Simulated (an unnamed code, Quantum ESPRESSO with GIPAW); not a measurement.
# Working through the 17O shielding tensor of NaOH

A GIPAW calculation (PBE, plane-wave PAW, Quantum ESPRESSO with GIPAW in a patched development version; no macroscopic shape term) gives this shielding tensor, in ppm and Cartesian axes, for one O site of NaOH (atom 3; hydroxyl; 6 neighbours; site symmetry m):

```
    252.13        0.00        8.90
      0.00      256.27        0.00
      5.31        0.00      303.13
```

The cell is the P2_1/m form of a database entry, atoms relaxed, static and at 0 K.

**Task.** Find the isotropic shielding, the principal values, span and skew, and the reduced anisotropy and asymmetry.

1. The isotropic value is a third of the trace: (252.13 + 256.27 + 303.13) / 3 = 270.5 ppm.

2. Line positions depend to first order on the symmetric part alone, (σ + σᵀ)/2. The antisymmetric part, at most 1.8 ppm here, drops out. Less the isotropic value, the symmetric part is

```
    -18.38        0.00        7.10
      0.00      -14.24        0.00
      7.10        0.00       32.62
```

3. For this traceless matrix D, let p = tr(D²)/6 = 284.3 and q = det(D)/2 = 4628. With φ = arccos(q / p^(3/2)) / 3 = 5.02°, the eigenvalues are 2√p cos(φ + 120°·m): 33.6, -14.2 and -19.4. So σ11 = 251.2, σ22 = 256.3 and σ33 = 304.1 ppm.

4. Span Ω = σ33 − σ11 = 52.9 ppm. Skew κ = 3(σ_iso − σ22)/Ω = 0.81.

5. In the Haeberlen order, zz is the value farthest from σ_iso (304.1), yy the nearest (256.3). The reduced anisotropy is σ_zz − σ_iso = 33.6 ppm and η = (σ_yy − σ_xx)/(σ_zz − σ_iso) = 0.15.

6. From the shielding alone, a static powder pattern of a rigid site is 52.9 ppm wide, with its peak 47.8 ppm from the most shielded edge; the quadrupolar coupling of this nucleus reshapes it and can swamp it.

Wall times in the study that this comes from, which may hold more runs than are used here (PBE+D3(BJ), NaHO, 6 atoms, k-mesh 5×5×3, cutoff 75 Ry), all on 2 MPI ranks of Arm Neoverse V2, shared host:

| program | run | wall time |
| --- | --- | --- |
| Quantum ESPRESSO's pw.x | SCF | 49 s |
| Quantum ESPRESSO's gipaw.x | NMR shieldings | 7.2 min |

Each time is that of one step. Some steps read the files of earlier runs, which need not all be listed here.

[Banner, clock, file and message-heading lines were taken out of the pw.x and gipaw.x logs.]

[Logs are printed without paths, hosts, clocks, repeated set-up lines and the standing remarks that a program may print on its own settings, such as how far it seeks lower states.]

[Hosts, paths, dates, database ids (printed as entryN), source tags and the programs' standing remarks are cut or masked in the printed files.]

[This study's Quantum ESPRESSO runs used a patched development version (8.0dev).]
